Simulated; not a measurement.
# The hydrogen interstitial H_i (antibonding, by P) in BP (F-43m) at charge +1

How does the lattice of BP (F-43m) respond to H_i (antibonding, by P) at charge +1, and which states lie at the filling edge? The model is a cell of 54 host atoms with 1 H put in.

Program: an electronic-structure code. Level of theory: plane-wave PAW DFT, r2SCAN and HSE06; relaxation and single points of a defect supercell at fixed charge in a uniform background. Results are calculated unless marked as measured.

## (1) Set-up

The cell holds 55 atoms: 27 B, 27 P and 1 H. Cell: a = 9.623 Å, b = 9.623 Å, c = 9.623 Å, α = 60.0°, β = 60.0°, γ = 60.0°. It derives from BP (space group F-43m). Nearest the centre at fractional (0.189, 0.523, 0.523): H55 at 0.00 Å, P10 at 1.43 Å, B17 at 2.01 Å, B29 at 2.01 Å, B33 at 2.01 Å, P46 at 2.20 Å, P8 at 2.20 Å, P4 at 2.20 Å. The cell carries charge +1.

Structure file:

```xyz
55
Lattice="0.0000 6.8046 6.8046 6.8046 0.0000 6.8046 6.8046 6.8046 0.0000" Properties=species:S:1:pos:R:3 pbc="T T T"
B     0.0000    0.0000    0.0000
P     3.4023    3.4023    3.4023
B     2.2682    2.2682    0.0000
P     5.6705    5.6705    3.4023
B     4.5364    4.5364    0.0000
P     7.9386    7.9386    3.4023
B     2.2682    0.0000    2.2682
P     5.6705    3.4023    5.6705
B     4.5364    2.2682    2.2682
P     7.9386    5.6705    5.6705
B     6.8046    4.5364    2.2682
P    10.2068    7.9386    5.6705
B     4.5364    0.0000    4.5364
P     7.9386    3.4023    7.9386
B     6.8046    2.2682    4.5364
P    10.2068    5.6705    7.9386
B     9.0727    4.5364    4.5364
P    12.4750    7.9386    7.9386
B     0.0000    2.2682    2.2682
P     3.4023    5.6705    5.6705
B     2.2682    4.5364    2.2682
P     5.6705    7.9386    5.6705
B     4.5364    6.8046    2.2682
P     7.9386   10.2068    5.6705
B     2.2682    2.2682    4.5364
P     5.6705    5.6705    7.9386
B     4.5364    4.5364    4.5364
P     7.9386    7.9386    7.9386
B     6.8046    6.8046    4.5364
P    10.2068   10.2068    7.9386
B     4.5364    2.2682    6.8046
P     7.9386    5.6705   10.2068
B     6.8046    4.5364    6.8046
P    10.2068    7.9386   10.2068
B     9.0727    6.8046    6.8046
P    12.4750   10.2068   10.2068
B     0.0000    4.5364    4.5364
P     3.4023    7.9386    7.9386
B     2.2682    6.8046    4.5364
P     5.6705   10.2068    7.9386
B     4.5364    9.0727    4.5364
P     7.9386   12.4750    7.9386
B     2.2682    4.5364    6.8046
P     5.6705    7.9386   10.2068
B     4.5364    6.8046    6.8046
P     7.9386   10.2068   10.2068
B     6.8046    9.0727    6.8046
P    10.2068   12.4750   10.2068
B     4.5364    4.5364    9.0727
P     7.9386    7.9386   12.4750
B     6.8046    6.8046    9.0727
P    10.2068   10.2068   12.4750
B     9.0727    9.0727    9.0727
P    12.4750   12.4750   12.4750
H     7.1123    4.8441    4.8441
```

Screening for the image-charge correction: ε∞ = 9.31, ε0 = 9.42, computed on the host (DFPT, PBEsol, on the r2SCAN cell), and a cell off the functional's own equilibrium shifts the ionic part.

The cell's shortest repeat is 9.6 Å.

## (2) Relaxing the atoms, r2SCAN

Random displacements of about 0.05 Å break the site symmetry at the start, so that the relaxation can reach a distorted minimum if there is one. Forces are taken on a 2×2×2 shifted mesh. The cell holds 1 electron fewer than the neutral one, with a uniform background that keeps it neutral on the whole.

qp1.relax/input.yaml reads:

```yaml
crystal:
  lattice:
    - [0.0, 2.26818541, 2.26818541]
    - [2.26818541, 0.0, 2.26818541]
    - [2.26818541, 2.26818541, 0.0]
  atoms:
    - { symbol: B, position: [0.0, 0.0, 0.0] }
    - { symbol: P, position: [0.75, 0.75, 0.75] }
  supercell: [3, 3, 3]
  defects:
    - { interstitial: { symbol: H, position: [0.189277, 0.522611, 0.522611] } }
total_charge: 1
basis:
  ecutwfc: 500
  xc_grid: 2
hamiltonian:
  xc: r2scan
  pseudopotentials: { kind: paw, paw: { folder: soft_1 } }
kpoints:
  mp_grid: { grid: [2, 2, 2], shift: [0.5, 0.5, 0.5] }
scf:
  occupations: { method: fixed }
  max_iter: 60
output:
  forces: true
  charged_corrections:
    epsilon: 9.31
    static_epsilon: 9.42
    defect_position: [0.189277, 0.522611, 0.522611]
relax:
  f_tol: 0.02
  max_steps: 60
  random_displacement: { amplitude: 0.05, seed: 8338 }
checkpoint:
  write: "../qp1.relax.run"
  compress: false
  write_wavefunctions: true
  write_every: 100000
```

Run with:

```sh
$ dft run input.yaml --threads 8 --pin off --max-ram 18841MiB --backend cpu --events-out ev --progress --plain --runs-dir out
```

Numbers of over 12 decimals in the logs are rounded to 6 here.

Log:

```text
[... repeated set-up lines and file paths are left out, and long positions are rounded to six places ...]
Engine: dft, aarch64-unknown-linux-gnu
Pseudopotentials: kind: paw
Pseudopotential: B, paw, valence charge 3, recommended cutoff 500 eV (meta_gga), soft_1/B.paw
Pseudopotential: P, paw, valence charge 5, recommended cutoff 500 eV (meta_gga), soft_1/P.paw
Pseudopotential: H, paw, valence charge 1, recommended cutoff 500 eV (meta_gga), soft_1/H.paw
Functional definition: r2SCAN
  parameter k0 = 0.174
  parameter k1 = 0.065
  parameter a1 = 4.9479
  exchange = r2scan_x(k0 = k0, k1 = k1, a1 = a1)
  correlation = r2scan_c
Crystal: 55 atoms, lattice volume = 630.129 Å³
Basis set: ecut = 500 eV, 16049 PW (Γ), exchange–correlation on 144×144×144 points (8 copies of the dense FFT grid, shifted against one another)
Bands: 163, of which v1, the nominal top of the filled ones, is band 108 counted from 1 (107 counted from 0)
Symmetry: 1 space group operations
k-points: 4 of 8 (time reversal used)
Non-local potential: B, projectors of the file, l = 0: 2, l = 1: 2, l = 2: 1
Non-local potential: P, projectors of the file, l = 0: 2, l = 1: 2, l = 2: 1
Non-local potential: H, projectors of the file, l = 0: 2, l = 1: 1
PAW form: soft (Blöchl's): semilocal exchange-correlation on the pseudo side does not see the compensation charge
PAW frozen core: B, regenerated for the run's functional (the file was generated under x = pbe(κ = 0.804, μ = 0.219515), c = pbe(β = 0.066725))
PAW frozen core: P, regenerated for the run's functional (the file was generated under x = pbe(κ = 0.804, μ = 0.219515), c = pbe(β = 0.066725))
PAW one-centre angular grid: B, 302 points (default); XC on 223 of its mesh's 2233 points in the sphere
PAW one-centre angular grid: P, 302 points (default); XC on 160 Gauss nodes
PAW one-centre angular grid: H, 302 points (default); XC on 160 Gauss nodes
Initial density: superposition of atomic densities (chi_scale 0.1, normalization cell, long waves kept (reshape's long-wave potential 0.01 eV rms))
Initial wavefunctions: pseudopotential atomic-orbital guess
Functional: x = r2scan, c = r2scan; τ floored in thin density (d = 2e-4 eV/Å³)
SCF iter   1: F=—  HF=-24781.944555 eV  |F-HF|=—  |Δ(HF+E_count)|=         —  Δρ=8.66e-2  dr2=5.13e1  dr2_τ=5.69e0  ethr=3.10e-3  ⟨swp⟩=5.0  Hψ=2322  notcnv=0  defer=208
preconditioner: auto → Resta (q_TF=auto, 2.282 Å⁻¹)  ε∞=4.5  [insulator: Δε(μ)=0.313 eV  Ē_g=11.698 eV  n_scr=136 (ndim 8)  ℏωp=21.7 eV  f_vac=0.000  ε∞_Penn≈4.5]
SCF iter   2: F=—  HF=-24772.326050 eV  |F-HF|=—  |Δ(HF+E_count)|=    9.62e0  Δρ=4.29e-2  dr2=1.11e1  dr2_τ=2.49e-1  ethr=3.10e-3  ⟨swp⟩=3.0  Hψ=1150  notcnv=0  defer=211
SCF iter   3: F=—  HF=-24771.361890 eV  |F-HF|=—  |Δ(HF+E_count)|=   9.64e-1  Δρ=1.08e-2  dr2=1.21e0  dr2_τ=2.99e-2  ethr=3.10e-3  ⟨swp⟩=3.0  Hψ=875  notcnv=0  defer=209
SCF iter   4: F=—  HF=-24771.344914 eV  |F-HF|=—  |Δ(HF+E_count)|=   1.70e-2  Δρ=4.00e-3  dr2=2.55e-1  dr2_τ=7.48e-3  ethr=5.62e-4  ⟨swp⟩=3.0  Hψ=707  notcnv=0  defer=212
SCF iter   5: F=—  HF=-24771.318866 eV  |F-HF|=—  |Δ(HF+E_count)|=   2.60e-2  Δρ=1.88e-3  dr2=4.07e-2  dr2_τ=6.83e-4  ethr=1.18e-4  ⟨swp⟩=2.8  Hψ=697  notcnv=0  defer=212
SCF iter   6: F=—  HF=-24771.314480 eV  |F-HF|=—  |Δ(HF+E_count)|=   4.39e-3  Δρ=4.41e-4  dr2=1.99e-3  dr2_τ=5.32e-5  ethr=1.88e-5  ⟨swp⟩=3.8  Hψ=796  notcnv=0  defer=212
SCF iter   7: F=—  HF=-24771.314171 eV  |F-HF|=—  |Δ(HF+E_count)|=   3.09e-4  Δρ=9.09e-5  dr2=8.70e-5  dr2_τ=5.19e-6  ethr=9.21e-7  ⟨swp⟩=2.5  Hψ=930  notcnv=0  defer=212
SCF iter   8: F=—  HF=-24771.314166 eV  |F-HF|=—  |Δ(HF+E_count)|=   5.05e-6  Δρ=3.66e-5  dr2=1.38e-5  dr2_τ=4.59e-7  ethr=4.63e-9  ⟨swp⟩=6.0  Hψ=2167  notcnv=0
SCF iter   9: F=-24771.314165 eV  HF=-24771.314165 eV  |F-HF|=2.83e-7  |Δ(HF+E_count)|=   1.10e-6  Δρ=8.72e-6  dr2=6.33e-7  dr2_τ=2.02e-8  ethr=4.63e-9  ⟨swp⟩=4.2  Hψ=1781  notcnv=0
SCF 1 converged in 9 iterations: F = -24771.314165 eV  dr2 = 6.33e-7
  greatest PAW one-centre occupation: 0.765 electrons in one spin orbital (limit 2), on the P atom at site 45 (counted from 0), in its partial waves of l = 0
relax step   1: F+E_penalty+E_count = -24771.31416453 eV  Δ(F+E_penalty+E_count) = +0.000e0 eV  max|allowed force component| = 1.739e0 eV/Å  Δτ_max = 0.0000 Å  (9 SCF iters, dr2 threshold 1.00e-5 eV, accepted)
[... the SCF cycles and remarks between the steps are left out from here to the last step ...]
relax step   2: F+E_penalty+E_count = -24772.39327863 eV  Δ(F+E_penalty+E_count) = -1.079e0 eV  max|allowed force component| = 9.330e-1 eV/Å  Δτ_max = 0.0690 Å  (7 SCF iters, dr2 threshold 1.00e-4 eV, accepted)
relax step   3: F+E_penalty+E_count = -24772.77611557 eV  Δ(F+E_penalty+E_count) = -3.828e-1 eV  max|allowed force component| = 6.618e-1 eV/Å  Δτ_max = 0.2000 Å  (5 SCF iters, dr2 threshold 5.44e-5 eV, accepted)
relax step   4: F+E_penalty+E_count = -24772.98555616 eV  Δ(F+E_penalty+E_count) = -2.094e-1 eV  max|allowed force component| = 1.044e0 eV/Å  Δτ_max = 0.1950 Å  (5 SCF iters, dr2 threshold 1.00e-4 eV, accepted)
relax step   5: F+E_penalty+E_count = -24773.23968344 eV  Δ(F+E_penalty+E_count) = -2.541e-1 eV  max|allowed force component| = 1.310e0 eV/Å  Δτ_max = 0.1950 Å  (4 SCF iters, dr2 threshold 1.00e-4 eV, accepted)
relax step   6: F+E_penalty+E_count = -24773.54520707 eV  Δ(F+E_penalty+E_count) = -3.055e-1 eV  max|allowed force component| = 1.304e0 eV/Å  Δτ_max = 0.1951 Å  (4 SCF iters, dr2 threshold 1.00e-4 eV, accepted)
relax step   7: F+E_penalty+E_count = -24773.75787872 eV  Δ(F+E_penalty+E_count) = -2.127e-1 eV  max|allowed force component| = 1.313e0 eV/Å  Δτ_max = 0.1951 Å  (4 SCF iters, dr2 threshold 1.00e-4 eV, accepted)
relax step   8: F+E_penalty+E_count = -24773.83040571 eV  Δ(F+E_penalty+E_count) = -7.253e-2 eV  max|allowed force component| = 4.199e-1 eV/Å  Δτ_max = 0.0898 Å  (4 SCF iters, dr2 threshold 1.00e-4 eV, accepted)
relax step   9: F+E_penalty+E_count = -24773.86236814 eV  Δ(F+E_penalty+E_count) = -3.196e-2 eV  max|allowed force component| = 7.812e-1 eV/Å  Δτ_max = 0.1721 Å  (5 SCF iters, dr2 threshold 1.80e-5 eV, accepted)
relax step  10: F+E_penalty+E_count = -24773.92978334 eV  Δ(F+E_penalty+E_count) = -6.742e-2 eV  max|allowed force component| = 3.622e-1 eV/Å  Δτ_max = 0.0678 Å  (4 SCF iters, dr2 threshold 6.24e-5 eV, accepted)
relax step  11: F+E_penalty+E_count = -24773.96674117 eV  Δ(F+E_penalty+E_count) = -3.696e-2 eV  max|allowed force component| = 2.338e-1 eV/Å  Δτ_max = 0.1657 Å  (4 SCF iters, dr2 threshold 2.82e-5 eV, accepted)
relax step  12: F+E_penalty+E_count = -24773.97146695 eV  Δ(F+E_penalty+E_count) = -4.726e-3 eV  max|allowed force component| = 4.087e-2 eV/Å  Δτ_max = 0.0831 Å  (4 SCF iters, dr2 threshold 1.18e-5 eV, accepted)
SCF iter   1: F=—  HF=-24773.971798 eV  |F-HF|=—  |Δ(HF+E_count)|=         —  Δρ=7.10e-4  dr2=1.61e-3  dr2_τ=3.10e-4  ethr=7.68e-6  ⟨swp⟩=6.0  Hψ=1355  notcnv=0  defer=212
SCF iter   2: F=—  HF=-24773.972086 eV  |F-HF|=—  |Δ(HF+E_count)|=   2.88e-4  Δρ=3.97e-4  dr2=4.80e-4  dr2_τ=1.21e-5  ethr=7.45e-7  ⟨swp⟩=2.0  Hψ=928  notcnv=0  defer=212
SCF iter   3: F=—  HF=-24773.972145 eV  |F-HF|=—  |Δ(HF+E_count)|=   5.82e-5  Δρ=2.65e-5  dr2=3.18e-6  dr2_τ=1.96e-7  ethr=2.22e-7  ⟨swp⟩=2.0  Hψ=737  notcnv=0  defer=212
SCF iter   4: F=—  HF=-24773.971931 eV  |F-HF|=—  |Δ(HF+E_count)|=   2.14e-4  Δρ=8.82e-6  dr2=4.55e-7  dr2_τ=1.67e-8  ethr=1.47e-9  ⟨swp⟩=2.5  Hψ=996  notcnv=0  defer=208
SCF iter   5: F=-24773.971931 eV  HF=-24773.971931 eV  |F-HF|=3.12e-8  |Δ(HF+E_count)|=   1.70e-7  Δρ=2.00e-6  dr2=4.61e-8  dr2_τ=2.65e-9  ethr=4.63e-11  ⟨swp⟩=5.0  Hψ=2284  notcnv=0
SCF 13 converged in 5 iterations: F = -24773.971931 eV  dr2 = 4.61e-8
relax step  13: F+E_penalty+E_count = -24773.97193081 eV  Δ(F+E_penalty+E_count) = -4.639e-4 eV  max|allowed force component| = 1.443e-2 eV/Å  Δτ_max = 0.0311 Å  (5 SCF iters, accepted)
NSCF: frozen V_eff on 4 k-points
the band table was solved once a step of the walk had ended and its energy, with any forces and stress, was formed, with the checks that follow a solve (3960 applications of the Hamiltonian). They found nothing against the state; [...]
iter 1 solved again at ethr=2.13e-11 eV; its pass at ethr=3.10e-3 eV (dr2=4.61e-8 eV) is discarded
SCF iter   1: F=—  HF=-24773.971931 eV  |F-HF|=—  |Δ(HF+E_count)|=         —  Δρ=2.00e-6  dr2=4.61e-8  dr2_τ=2.65e-9  ethr=2.13e-11  ⟨swp⟩=1.0  Hψ=1820  notcnv=0
SCF iter   2: F=-24773.971931 eV  HF=-24773.971931 eV  |F-HF|=3.59e-9  |Δ(HF+E_count)|=   7.06e-9  Δρ=8.87e-7  dr2=6.35e-9  dr2_τ=1.22e-10  ethr=2.13e-11  ⟨swp⟩=4.0  Hψ=1745  notcnv=0
SCF 14 converged in 2 iterations: F = -24773.971931 eV  dr2 = 6.35e-9
NSCF: frozen V_eff on 4 k-points
the band table was solved once a step of the walk had ended and its energy, with any forces and stress, was formed, with the checks that follow a solve (2507 applications of the Hamiltonian). They found nothing against the state; [...]
SCF converged after 2 iterations
Free energy (F): -24773.971931 eV
Harris-Foulkes:  -24773.971931 eV  (|F-HF|=3.59e-9)
Internal energy: -24773.971931 eV  (E = F + TS)
E sigma→0 (E₀):  -24773.971931 eV
Fermi energy:    8.982961 eV
--- Per-component energies (eV) ---
  E_band       = 507.680193
  E_kinetic    = 3264.112322
  E_local      = -1648.161956  (includes V_loc(G=0)·N_el)
  E_nonlocal   = 1048.103564
  E_hartree    = 465.825695
  E_xc         = -2742.139753
  E_vxc        = -2944.918317  (∫ρ·V_xc dr)
  E_paw        = -17432.175700  (= ΣΔE_a)
  E_vpaw       = -276.678258  (= ΣTr[D̂ρ^β])
  E_aug_tail   = -0.000075  (compensation charges beyond the density's cutoff)
  E_vtau       = 133.571455  (kinetic-family band-sum trace: ∫τ·v_τ [+ j·A + Jᵃ·Aᵃ] dr)
  E_ewald      = -7726.585347
  E_core_change = -2.950681  (= ΣΔE_core)
  E_smearing   = -0.000000  (= −TS)
  E_closure    = 0.000000  (closes the sum)
  E_deformation_potential = 16.295632  (in the stress; not in F)
  Σ components = -24773.971931   (vs F -24773.971931, Δ=0.00e0)
--- Forces (eV/Å), atoms counted from 1 ---
  atom   1  B     -0.00038557     0.00114495     0.00010212
  atom   2  P     -0.00053209     0.00032049    -0.00015552
  [... 1 atom left out ...]
  atom   4  P     -0.00274196    -0.00102542     0.00331996
  [... 3 atoms left out ...]
  atom   8  P      0.00252046    -0.00052295    -0.00089995
  [... 1 atom left out ...]
  atom  10  P      0.00411885     0.00537170     0.00908540
  atom  11  B      0.00040667    -0.00074198     0.00039690
  [... 3 atoms left out ...]
  atom  15  B     -0.00292215     0.00036097     0.00150970
  [... 1 atom left out ...]
  atom  17  B      0.00211277    -0.01335665    -0.01421945
  [... 11 atoms left out ...]
  atom  29  B     -0.00427943     0.00207715    -0.00275276
  [... 3 atoms left out ...]
  atom  33  B     -0.00020706    -0.00122619     0.00145157
  [... 12 atoms left out ...]
  atom  46  P     -0.00635498     0.00351499     0.00150763
  [... 8 atoms left out ...]
  atom  55  H      0.00341552    -0.01002201    -0.01265320
  max |Σ_I F_I| component: 7.29e-3 eV/Å
--- Charged-cell corrections in eV (Makov–Payne, q = +1.000 e, ε = 9.420) ---
  F (periodic)     = -24773.971931  (uncorrected; the corrections below are reported, never added to it)
  E_corr1          = +0.257494  (monopole, q²α_M/2εL)
  F Makov-Payne    = -24773.714437  (F + E_corr1; no measured alignment; for a localised charge, not one spread in a band: unchecked)
  no potential alignment in this run, which stands beside a crystal: run the host's input off dft write-host-input, and read the two finished runs by dft place-levels (neither reads a slab, a wire or a sheet, whose cell leaves a vacuum)
--- Band table (eV) ---
  k-point 0: bands = ["-7.0181", "-6.0083", "-5.5222", "-5.3015", [... 155 left out ...] "15.6043", "15.7147", "15.7247", "16.6276"]
  k-point 1: bands = ["-6.7263", "-6.2878", "-5.9534", "-5.6269", [... 155 left out ...] "15.6541", "15.7142", "15.8330", "15.8478"]
  [... further k-points left out ...]
--- Relaxed structure (13 steps of the walk, 13 accepted, 0 SCFs on fresh bases) ---
  F+E_penalty+E_count = -24773.97193081 eV   max|allowed force component| = 1.443e-2 eV/Å
  atoms:
    - { symbol: B, position: [0.002248, -0.000856, -0.002080] }
    - { symbol: P, position: [0.253045, 0.248970, 0.247711] }
    [... 1 atom left out ...]
    - { symbol: P, position: [0.252123, 0.250579, 0.580197] }
    [... 3 atoms left out ...]
    - { symbol: P, position: [0.252444, 0.581409, 0.249166] }
    [... 1 atom left out ...]
    - { symbol: P, position: [0.289793, 0.570045, 0.568886] }
    - { symbol: B, position: [0.001407, 0.333215, 0.665451] }
    [... 3 atoms left out ...]
    - { symbol: B, position: [0.001557, 0.666669, 0.331919] }
    [... 1 atom left out ...]
    - { symbol: B, position: [-0.032430, 0.677487, 0.675980] }
    [... 11 atoms left out ...]
    - { symbol: B, position: [0.342574, 0.326256, 0.664543] }
    [... 3 atoms left out ...]
    - { symbol: B, position: [0.343635, 0.665449, 0.324533] }
    [... 12 atoms left out ...]
    - { symbol: P, position: [0.907793, 0.583069, 0.581821] }
    [... 8 atoms left out ...]
    - { symbol: H, position: [0.114595, 0.600736, 0.589072] }
```

The job ended after 2.6 min (8 threads of Arm Neoverse V1, shared host; peak memory 3.1 GiB; 20 min of CPU time).

Relaxation path:

```tsv
step	energy less that of the first step (eV)	largest force component (eV/Å)
1	0.0000	1.7391
2	-1.0791	0.9330
3	-1.4620	0.6618
4	-1.6714	1.0444
5	-1.9255	1.3099
6	-2.2310	1.3040
7	-2.4437	1.3131
8	-2.5162	0.4199
9	-2.5482	0.7812
10	-2.6156	0.3622
11	-2.6526	0.2338
12	-2.6573	0.0409
13	-2.6578	0.0144
```

The atoms that moved most (Å, from the sites as typed, ahead of the random displacement, the mean shift of all atoms taken out):

```tsv
atom	dx	dy	dz	length
H55	0.988	-0.057	0.012	0.990
P10	-0.184	0.172	0.169	0.303
B17	0.141	-0.158	-0.158	0.265
P46	-0.008	-0.071	-0.073	0.103
B33	-0.064	0.009	0.051	0.082
B29	-0.058	0.048	0.004	0.075
P26	-0.053	0.016	0.030	0.063
B53	0.012	-0.041	-0.042	0.060
```

The largest force component ends at 0.0144 eV/Å, within the tolerance of 0.02 eV/Å. The energy fell by 2.66 eV, counted from the randomly displaced start.

Neighbours of H55 at the end:

```tsv
atom	distance (Å)
B17	1.279
P10	1.483
P46	2.117
B33	2.430
B29	2.489
P52	2.672
P48	2.727
B15	2.853
B11	2.910
```

Among the atoms that came to bonding distance: B17–H55 1.28 Å (from 2.01).

[end of part 1 of 2]

[Logs are printed without paths, hosts, clocks, repeated set-up lines and the standing remarks that a program may print on its own settings, such as how far it seeks lower states.]

[Hosts, paths, dates, database ids (printed as entryN), source tags and the programs' standing remarks are cut or masked in the printed files.]

[A defect's name tells the site on which it was built; relaxed atoms can leave that site.]

[For some hosts the program warned that the k-mesh of the response run may be too coarse for force constants and the static dielectric constant; such warnings are not shown here.]
